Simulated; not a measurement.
## Ta2O5: deformation potentials from strained cells

Aim: how do the band edges of Ta2O5 move and split under small strains? The cell was relaxed beforehand at this level; its volume lies 0.6 % under that of the starting entry.

Method: DFT PBEsol, scalar-relativistic, plane waves, PAW; PAW set soft_1.

## (1) The starting structure

Symmetry: Cmmm, No. 65, orthorhombic system. Conventional cell: a = 3.839 Å, b = 13.002 Å, c = 3.859 Å, α = 90.00°, β = 90.00°, γ = 90.00°. Nearest to Ta lie 6 O at 1.90 to 2.19 Å. Nearest to O lie 2 Ta at 1.93 Å. O has 3 Ta at 1.99 to 2.19 Å nearest. Nearest to O lie 2 Ta at 1.90 Å. Farther neighbours and most contacts between anions are not listed. That group holds within 0.01 Å; judged at 0.001 Å it is P2/m (No. 10).

## (2) Tighter thresholds

The runs that follow take small differences, which need a base closer to rest than an ordinary relaxation gives.

Input file input.yaml:

```yaml
crystal:
  lattice:
    - [3.8393234551, 0.0, -0.0290393783]
    - [0.0, 3.8586998745, 0.0]
    - [-1.8673111879, 0.0, 6.5153369566]
  atoms:
    - { symbol: Ta, position: [0.6462168333, 0.0, 0.7922599059] }
    - { symbol: Ta, position: [0.3537831667, 0.0, 0.2077400941] }
    - { symbol: O, position: [0.6501029862, 0.5, 0.7993284918] }
    - { symbol: O, position: [0.3498970138, 0.5, 0.2006715082] }
    - { symbol: O, position: [0.1852484479, 0.0, 0.8702278327] }
    - { symbol: O, position: [0.8147515521, 0.0, 0.1297721673] }
    - { symbol: O, position: [0.5, 0.0, 0.5] }
kpoints:
  mp_grid: { grid: [6, 6, 4] }
hamiltonian:
  xc: pbesol
  pseudopotentials: { kind: paw, paw: { folder: soft_1 }, xc_functional: pbe }
scf:
  occupations: { method: fixed }
output:
  forces: true
  stress: true
  eigenvalues: true
  write_density: true
  write_potential: true
  elf: true
  volumetric_format: npy
basis:
  ecutwfc: 600.0
relax:
  adjacent_minimum: "off"
  f_tol: 0.001
  max_steps: 60
  cell: { stress_tol: 0.01 }
```

Run with:

```
$ dft run input.yaml --threads 8 --pin off --max-ram 16384MiB --backend cpu --events-out ev --progress --plain --runs-dir out
```

Numbers of over 12 decimals in the logs are rounded to 6 here.

The program printed:

```text
Engine: dft, aarch64-unknown-linux-gnu
Pseudopotentials: kind: paw
Pseudopotential: Ta, paw, valence charge 13, recommended cutoff 420 eV (normal), soft_1/Ta.paw
Pseudopotential: O, paw, valence charge 6, recommended cutoff 420 eV (normal), soft_1/O.paw
Functional definition: PBEsol
  exchange = pbesol_x
  correlation = pbesol_c
Crystal: 7 atoms, lattice volume = 96.314 Å³
[...]
- [0.0, 3.8586998745, 0.0]
    - [-1.8673111879, 0.0, 6.5153369566]
  atoms:
    - { symbol: Ta, position: [0.646217, 0.0, 0.792260] }
    - { symbol: Ta, position: [0.353783, 0.0, 0.207740] }
    - { symbol: O, position: [0.650103, 0.500000, 0.799328] }
    - { symbol: O, position: [0.3498970138, 0.500000, 0.200672] }
    - { symbol: O, position: [0.185248, 0.0, 0.8702278327] }
    - { symbol: O, position: [0.8147515521, 0.0, 0.129772] }
    - { symbol: O, position: [0.500000, 0.0, 0.500000] }
[key lines of the parts left out:]
SCF converged after 8 iterations
Free energy (F): -22426.492548 eV
Fermi energy:    6.956722 eV
P = ⅓ Tr σ = -0.0003 GPa (-0.003 kbar)
```

Elapsed: 6.4 s, on 8 threads of Arm Neoverse V1, shared host; peak memory 0.73 GiB.

Little changed from the start: no atom moved by 0.005 Å and no cell edge by 0.1 %.

Numbers from this step:

| Property | Result |
| --- | --- |
| free energy | -22426.4925 eV |
| pressure | -2.65e-4 GPa |
| energy per atom | -3203.7846 eV |
| volume per atom | 13.76 Å³/atom |
| VBM k | -0.5, -0.5, -0.5 |
| CBM k | 0, 0, -0.5 |
| gap on the ground-state mesh | 2.172 eV |
| direct gap on the ground-state mesh | 2.801 eV |

## (3) Effective masses

The curvature is taken from levels at small steps around each extremum, in 13 directions and at two step lengths.

input.yaml, the sections that differ from step 2:

```yaml
scf:
  occupations: { method: gaussian, width: 0.01 }
  n_extra_bands: 13
output:
  eigenvalues: true
  eigenstates:
    kpoints:
      - [0.0, 0.0, -0.5]
      - [0.004888378, 0.0, -0.502377534]
      - [0.0, 0.004913049, -0.5]
      - [-3.6974e-05, 0.0, -0.491704415]
      - [0.003456606, 0.00347405, -0.501681171]
      - [0.003456606, -0.00347405, -0.501681171]
      - [0.003430461, 0.0, -0.495815307]
      - [0.00348275, 0.0, -0.507547035]
      [... 204 more points cut here ...]
checkpoint:
  read: start.run
  write: ck
  compress: false
  write_wavefunctions: false
  write_every: 100000
# crystal, kpoints, hamiltonian, basis: as in step 2
# relax: removed
```

The program printed:

```text
Warning: checkpoint.read: basis.xc_grid differs: saved 2, current 1 (points along each axis for each point of the dense box; where the key is left out runs that use forces, runs that use the stress, dielectric runs by a finite field, finite-displacement phonons, runs of phonons.displacement_patterns under a GGA or a meta-GGA, phonons by method: dfpt, dielectric runs by the response, runs on support functions, runs on [...]
[...]
--- Band table (eV; the first three rows and the last of 56) ---
  k-point 0: bands = [... 24 lower, 6.0394, 6.1459, 6.3528, 6.3647, 9.1659, 9.5945, 9.7806, 11.2485, ... 9 higher]
  k-point 1: bands = [... 24 lower, 6.0377, 6.0408, 6.2856, 6.2935, 9.1465, 9.6172, 9.7496, 11.1840, ... 9 higher]
  k-point 2: bands = [... 24 lower, 6.0447, 6.0724, 6.1768, 6.2011, 9.1287, 9.6382, 9.7243, 11.1138, ... 9 higher]
  k-point 55: bands = [... 24 lower, 4.9835, 6.3145, 6.8452, 6.9567, 10.2076, 12.0135, 12.5828, 13.1886, ... 9 higher]
[key lines of the parts left out:]
SCF converged after 2 iterations
Free energy (F): -22426.492547 eV
Fermi energy:    8.042732 eV
```

Wall time 7.9 s (8 threads); peak memory 0.97 GiB; 60 s of CPU time.

Numbers from this step:

| Property | Result |
| --- | --- |
| gap | 2.172 eV |
| least direct gap at the extrema | 2.928 eV |

Principal masses from central differences at 0.008 and 0.03 1/Å; none where several bands meet, where no mass tensor could be fitted or where the gap at the point is too small for a parabola. Band extrema:

```csv
band,point,k1,k2,k3,valleys in the zone,degeneracy,E - E_VBM (eV),direct gap there (eV),m1 (m_e),m2 (m_e),m3 (m_e),DOS mass of one valley (m_e),conductivity mass (m_e),non-parabolicity (1/eV)
conduction,B,0,0,-0.5,1,1,2.172,2.928,0.228,0.322,10.7,0.923,0.395,-
conduction,"(0.23,0,0.38)",0.2322,0,0.3838,2,1,2.317,3.099,0.247,1.44,1.87,0.872,0.568,-
valence,E,-0.5,-0.5,-0.5,1,1,0,3.251,1.25,1.83,18.7,3.5,2.14,-
valence,C,-0.5,-0.5,0,1,1,-9.00e-4,3.253,1.25,1.84,19.9,3.58,2.15,-
```

The refined gap is 2.172 eV, within a few meV of the value on the ground-state mesh. Spin–orbit coupling is left out, and with these heavy atoms it can move the edges and change the masses.

## (4) Strained cell: uniform, +0.5 %

Uniform scaling of the cell gives the volume potentials and the stiffness against it.

The cell differs from the one that the last finished run ended in (a 3.839 → 3.859 Å, b 3.859 → 3.878 Å, c 6.778 → 6.812 Å).

Input file input.yaml:

```yaml
crystal:
  lattice:
    - [3.8585200724, 0.0, -0.0291845752]
    - [0.0, 3.8779933739, 0.0]
    - [-1.8766477438, 0.0, 6.5479136414]
  atoms:
    - { symbol: Ta, position: [0.6462168333, 0.0, 0.7922599059] }
    - { symbol: Ta, position: [0.3537831667, 0.0, 0.2077400941] }
    - { symbol: O, position: [0.6501029862, 0.5, 0.7993284918] }
    - { symbol: O, position: [0.3498970138, 0.5, 0.2006715082] }
    - { symbol: O, position: [0.1852484479, 0.0, 0.8702278327] }
    - { symbol: O, position: [0.8147515521, 0.0, 0.1297721673] }
    - { symbol: O, position: [0.5, 0.0, 0.5] }
kpoints:
  mp_grid: { grid: [6, 6, 4] }
hamiltonian:
  xc: pbesol
  pseudopotentials: { kind: paw, paw: { folder: soft_1 }, xc_functional: pbe }
scf:
  occupations: { method: gaussian, width: 0.01 }
  n_extra_bands: 8
output:
  forces: true
  stress: true
  eigenvalues: true
  eigenstates:
    kpoints: [[0.0, 0.0, 0.5], [-0.23216518, 0.0, -0.383786392], [0.5, 0.5, 0.5]]
  write_potential: true
  volumetric_format: npy
basis:
  ecutwfc: 600.0
relax:
  adjacent_minimum: "off"
  f_tol: 0.002
  max_steps: 30
```

The program printed:

```text
[...]
F+E_penalty+E_count = -22426.47708719 eV   max|allowed force component| = 1.230e-3 eV/Å
  atoms:
    - { symbol: Ta, position: [0.646137, 0, 0.792110] }
    - { symbol: Ta, position: [0.353863, 0, 0.207890] }
    - { symbol: O, position: [0.649507, 0.5, 0.798324] }
    - { symbol: O, position: [0.350493, 0.5, 0.201676] }
    - { symbol: O, position: [0.185398, 0, 0.870532] }
    - { symbol: O, position: [0.814602, 0, 0.129468] }
    - { symbol: O, position: [0.500000, 0.0, 0.5] }
[key lines of the parts left out:]
SCF converged after 4 iterations
Free energy (F): -22426.477087 eV
Fermi energy:    7.833814 eV
P = ⅓ Tr σ = -3.3690 GPa (-33.690 kbar)
```

Elapsed: 12 s, on 8 threads; peak memory 0.74 GiB.

Step by step:

| step | energy less that of the first step (eV) | largest force component (eV/Å) |
| --- | --- | --- |
| 1 | 0.0000 | 0.0304 |
| 2 | -0.0001 | 0.0103 |
| 3 | -0.0002 | 0.0055 |
| 4 | -0.0002 | 0.0030 |
| 5 | -0.0002 | 0.0012 |

Forces are held to the 4 operations that the run works with; a distortion that breaks them can't arise in this run.

The relaxed structure:

```xyz
7
Lattice="3.8585 0.0000 -0.0292 0.0000 3.8780 0.0000 -1.8766 0.0000 6.5479" Properties=species:S:1:pos:R:3 pbc="T T T"
Ta    1.0066    0.0000    5.1678
Ta    0.9752    0.0000    1.3509
O     1.0080    1.9390    5.2084
O     0.9739    1.9390    1.3103
O    -0.9183    0.0000    5.6948
O     2.9002    0.0000    0.8240
O     0.9909    0.0000    3.2594
```

From the run's Fermi level; bands 1 to 28 are filled. Levels at the listed points:

```csv
k1,k2,k3,band 26 (eV),band 27 (eV),band 28 (eV),band 29 (eV),band 30 (eV),band 31 (eV)
0,0,0.5,-1.932,-1.869,-1.838,1.071,1.563,1.66
-0.2322,0,-0.3838,-2.058,-1.928,-1.835,1.207,2.235,2.236
0.5,0.5,0.5,-1.695,-1.185,-1.071,2.104,3.876,4.453
```

The pressure is -3.37 GPa.

## (5) Strained cell: uniform, -0.5 %

The opposite sign, so that central differences cancel the even orders.

The cell differs from the one that the last finished run ended in (a 3.859 → 3.820 Å, b 3.878 → 3.839 Å, c 6.812 → 6.744 Å).

Edit input.yaml of step 4 so:

```diff
@@ -2,5 +2,5 @@
   lattice:
-    - [3.8585200724, 0.0, -0.0291845752]
-    - [0.0, 3.8779933739, 0.0]
-    - [-1.8766477438, 0.0, 6.5479136414]
+    - [3.8201268378, 0.0, -0.0288941814]
+    - [0.0, 3.8394063751, 0.0]
+    - [-1.857974632, 0.0, 6.4827602718]
   atoms:
```

The program printed:

```text
[...]
Crystal: 7 atoms, lattice volume = 94.877 Å³
Basis set: ecut = 600 eV, 3191 PW (Γ), exchange–correlation on 64×64×108 points (8 copies of the dense FFT grid, shifted against one another)
Bands: 36, of which v1, the nominal top of the filled ones, is band 28 counted from 1 (27 counted from 0)
Symmetry: 4 space group operations
[...]
atoms:
    - { symbol: Ta, position: [0.646288, 0, 0.792407] }
    - { symbol: Ta, position: [0.353712, 0, 0.207593] }
    - { symbol: O, position: [0.650755, 0.500000, 0.800605] }
    - { symbol: O, position: [0.349245, 0.500000, 0.199395] }
    - { symbol: O, position: [0.185066, -1.3393222994782348e-19, 0.869870] }
    - { symbol: O, position: [0.814934, 1.3393222994782348e-19, 0.130130] }
    - { symbol: O, position: [0.5, 0, 0.5] }
[key lines of the parts left out:]
SCF converged after 4 iterations
Free energy (F): -22426.476603 eV
Fermi energy:    8.256110 eV
P = ⅓ Tr σ = 3.5996 GPa (35.996 kbar)
```

The job ended after 14 s (8 threads; peak memory 0.73 GiB; 1.7 min of CPU time).

The steps of the relaxation:

```csv
step,energy less that of the first step (eV),largest force component (eV/Å)
1,0.0000,0.0302
2,-0.0001,0.0133
3,-0.0002,0.0098
4,-0.0002,0.0040
5,-0.0002,0.0022
6,-0.0002,0.0000
```

The run keeps the 4 symmetry operations that it works with, so distortions that break them were not tested.

Final coordinates:

```xyz
7
Lattice="3.8201 0.0000 -0.0289 0.0000 3.8394 0.0000 -1.8580 0.0000 6.4828" Properties=species:S:1:pos:R:3 pbc="T T T"
Ta    0.9966    0.0000    5.1183
Ta    0.9655    0.0000    1.3356
O     0.9985    1.9197    5.1713
O     0.9637    1.9197    1.2825
O    -0.9092    0.0000    5.6338
O     2.8714    0.0000    0.8201
O     0.9811    0.0000    3.2269
```

From the run's Fermi level; bands 1 to 28 are filled. Levels at the listed points:

```csv
k1,k2,k3,band 26 (eV),band 27 (eV),band 28 (eV),band 29 (eV),band 30 (eV),band 31 (eV)
0,0,0.5,-1.999,-1.892,-1.808,1.101,1.627,1.702
-0.2322,0,-0.3838,-2.008,-1.993,-1.9,1.258,2.326,2.343
0.5,0.5,0.5,-1.764,-1.208,-1.101,2.228,4.067,4.626
```

The pressure is 3.60 GPa.

First to last step the energy falls by 0.000 eV; the largest move, 0.008 Å, is that of O3 and 1 other atom alike.

## (6) Strained cell: along x, +0.5 %

A stretch along x gives the potentials and stresses for that axis.

The cell differs from the one that the last finished run ended in (a 3.820 → 3.859 Å, b 3.839 → 3.859 Å, c 6.744 → 6.780 Å).

Edit input.yaml of step 5 so:

```diff
@@ -2,5 +2,5 @@
   lattice:
-    - [3.8201268378, 0.0, -0.0288941814]
-    - [0.0, 3.8394063751, 0.0]
-    - [-1.857974632, 0.0, 6.4827602718]
+    - [3.8585200724, 0.0, -0.0290393783]
+    - [0.0, 3.8586998745, 0.0]
+    - [-1.8766477438, 0.0, 6.5153369566]
   atoms:
```

The program printed:

```text
[...]
Crystal: 7 atoms, lattice volume = 96.796 Å³
Basis set: ecut = 600 eV, 3213 PW (Γ), exchange–correlation on 64×64×120 points (8 copies of the dense FFT grid, shifted against one another)
Bands: 36, of which v1, the nominal top of the filled ones, is band 28 counted from 1 (27 counted from 0)
Symmetry: 4 space group operations
[...]
F+E_penalty+E_count = -22426.48973088 eV   max|allowed force component| = 1.890e-3 eV/Å
  atoms:
    - { symbol: Ta, position: [0.646485, 0, 0.792741] }
    - { symbol: Ta, position: [0.353515, 0, 0.207259] }
    - { symbol: O, position: [0.650492, 0.500000, 0.800051] }
    - { symbol: O, position: [0.349508, 0.500000, 0.199949] }
    - { symbol: O, position: [0.185033, 0, 0.869729] }
    - { symbol: O, position: [0.814967, 0, 0.130271] }
    - { symbol: O, position: [0.500000, 0, 0.5] }
[key lines of the parts left out:]
SCF converged after 5 iterations
Free energy (F): -22426.489731 eV
Fermi energy:    7.966264 eV
P = ⅓ Tr σ = -1.0510 GPa (-10.510 kbar)
```

Wall time 10 s (8 threads); peak memory 0.73 GiB.

No atom moved by 0.005 Å in the relaxation.

From the run's Fermi level; bands 1 to 28 are filled. Levels at the listed points:

```
     k1   k2       k3  band 26 (eV)  band 27 (eV)  band 28 (eV)  band 29 (eV)  band 30 (eV)  band 31 (eV)
      0    0      0.5        -1.972        -1.862        -1.834         1.077          1.59         1.672
-0.2322    0  -0.3838         -2.03        -1.959        -1.863         1.238         2.256          2.27
    0.5  0.5      0.5        -1.724        -1.188        -1.077         2.173          3.95         4.538
```

## (7) Strained cell: along x, -0.5 %

The same strain reversed: the difference of the two runs gives the linear term.

The cell differs from the one that the last finished run ended in (a 3.859 → 3.820 Å; other edges change by under 0.2 %).

Edit input.yaml of step 6 so:

```diff
@@ -2,5 +2,5 @@
   lattice:
-    - [3.8585200724, 0.0, -0.0290393783]
+    - [3.8201268378, 0.0, -0.0290393783]
     - [0.0, 3.8586998745, 0.0]
-    - [-1.8766477438, 0.0, 6.5153369566]
+    - [-1.857974632, 0.0, 6.5153369566]
   atoms:
```

The program printed:

```text
[...]
Crystal: 7 atoms, lattice volume = 95.833 Å³
Basis set: ecut = 600 eV, 3205 PW (Γ), exchange–correlation on 64×64×120 points (8 copies of the dense FFT grid, shifted against one another)
Bands: 36, of which v1, the nominal top of the filled ones, is band 28 counted from 1 (27 counted from 0)
Symmetry: 4 space group operations
[...]
atoms:
    - { symbol: Ta, position: [0.645956, 1.7954210389324365e-19, 0.791780] }
    - { symbol: Ta, position: [0.354044, -1.7954210389324365e-19, 0.208220] }
    - { symbol: O, position: [0.649603, 0.500000, 0.798577] }
    - { symbol: O, position: [0.350397, 0.500000, 0.201423] }
    - { symbol: O, position: [0.185500, -2.1216082145432463e-19, 0.870795] }
    - { symbol: O, position: [0.814500, 2.1216082145432466e-19, 0.129205] }
    - { symbol: O, position: [0.5, 0, 0.5] }
[key lines of the parts left out:]
SCF converged after 4 iterations
Free energy (F): -22426.489695 eV
Fermi energy:    8.119736 eV
P = ⅓ Tr σ = 1.0857 GPa (10.857 kbar)
```

Wall time 12 s (8 threads); peak memory 0.73 GiB.

Hardly anything moved in the relaxation; the energy changed by under 0.2 meV an atom.

From the run's Fermi level; bands 1 to 28 are filled. Levels at the listed points:

| k1 | k2 | k3 | band 26 (eV) | band 27 (eV) | band 28 (eV) | band 29 (eV) | band 30 (eV) | band 31 (eV) |
| --- | --- | --- | --- | --- | --- | --- | --- | --- |
| 0 | 0 | 0.5 | -1.968 | -1.87 | -1.85 | 1.096 | 1.601 | 1.693 |
| -0.2322 | 0 | -0.3838 | -2.037 | -1.962 | -1.873 | 1.225 | 2.305 | 2.312 |
| 0.5 | 0.5 | 0.5 | -1.732 | -1.208 | -1.096 | 2.154 | 3.989 | 4.542 |

## (8) Strained cell: along y, +0.5 %

A stretch along y gives the potentials and stresses for that axis.

The cell differs from the one that the last finished run ended in (a 3.820 → 3.839 Å, b 3.859 → 3.878 Å; other edges change by under 0.2 %).

Edit input.yaml of step 7 so:

```diff
@@ -2,5 +2,5 @@
   lattice:
-    - [3.8201268378, 0.0, -0.0290393783]
-    - [0.0, 3.8586998745, 0.0]
-    - [-1.857974632, 0.0, 6.5153369566]
+    - [3.8393234551, 0.0, -0.0290393783]
+    - [0.0, 3.8779933739, 0.0]
+    - [-1.8673111879, 0.0, 6.5153369566]
   atoms:
```

The program printed:

```text
[...]
Crystal: 7 atoms, lattice volume = 96.796 Å³
Basis set: ecut = 600 eV, 3221 PW (Γ), exchange–correlation on 64×64×120 points (8 copies of the dense FFT grid, shifted against one another)
Bands: 36, of which v1, the nominal top of the filled ones, is band 28 counted from 1 (27 counted from 0)
Symmetry: 4 space group operations
[...]
F+E_penalty+E_count = -22426.48714112 eV   max|allowed force component| = 1.208e-3 eV/Å
  atoms:
    - { symbol: Ta, position: [0.646217, 0, 0.792233] }
    - { symbol: Ta, position: [0.353783, 0, 0.207767] }
    - { symbol: O, position: [0.649526, 0.5, 0.798336] }
    - { symbol: O, position: [0.350474, 0.5, 0.201664] }
    - { symbol: O, position: [0.185337, 0, 0.870411] }
    - { symbol: O, position: [0.814663, 0, 0.129589] }
    - { symbol: O, position: [0.500000, 0, 0.500000] }
[key lines of the parts left out:]
SCF converged after 4 iterations
Free energy (F): -22426.487141 eV
Fermi energy:    7.968032 eV
P = ⅓ Tr σ = -1.3250 GPa (-13.250 kbar)
```

Elapsed: 12 s, on 8 threads; peak memory 0.73 GiB; 92 s of CPU time.

From the run's Fermi level; bands 1 to 28 are filled. Levels at the listed points:

```
     k1   k2       k3  band 26 (eV)  band 27 (eV)  band 28 (eV)  band 29 (eV)  band 30 (eV)  band 31 (eV)
      0    0      0.5        -1.925        -1.863         -1.82         1.076         1.587         1.677
-0.2322    0  -0.3838        -2.047        -1.912        -1.821         1.216         2.268         2.279
    0.5  0.5      0.5        -1.691        -1.191        -1.076         2.143         3.952          4.47
```

[end of part 1 of 2]

[Launcher and loader lines and one remark on files are left out of these logs.]

[Logs are printed without paths, hosts, clocks, repeated set-up lines and the standing remarks that a program may print on its own settings, such as how far it seeks lower states.]

[Hosts, paths, dates, database ids (printed as entryN), source tags and the programs' standing remarks are cut or masked in the printed files.]
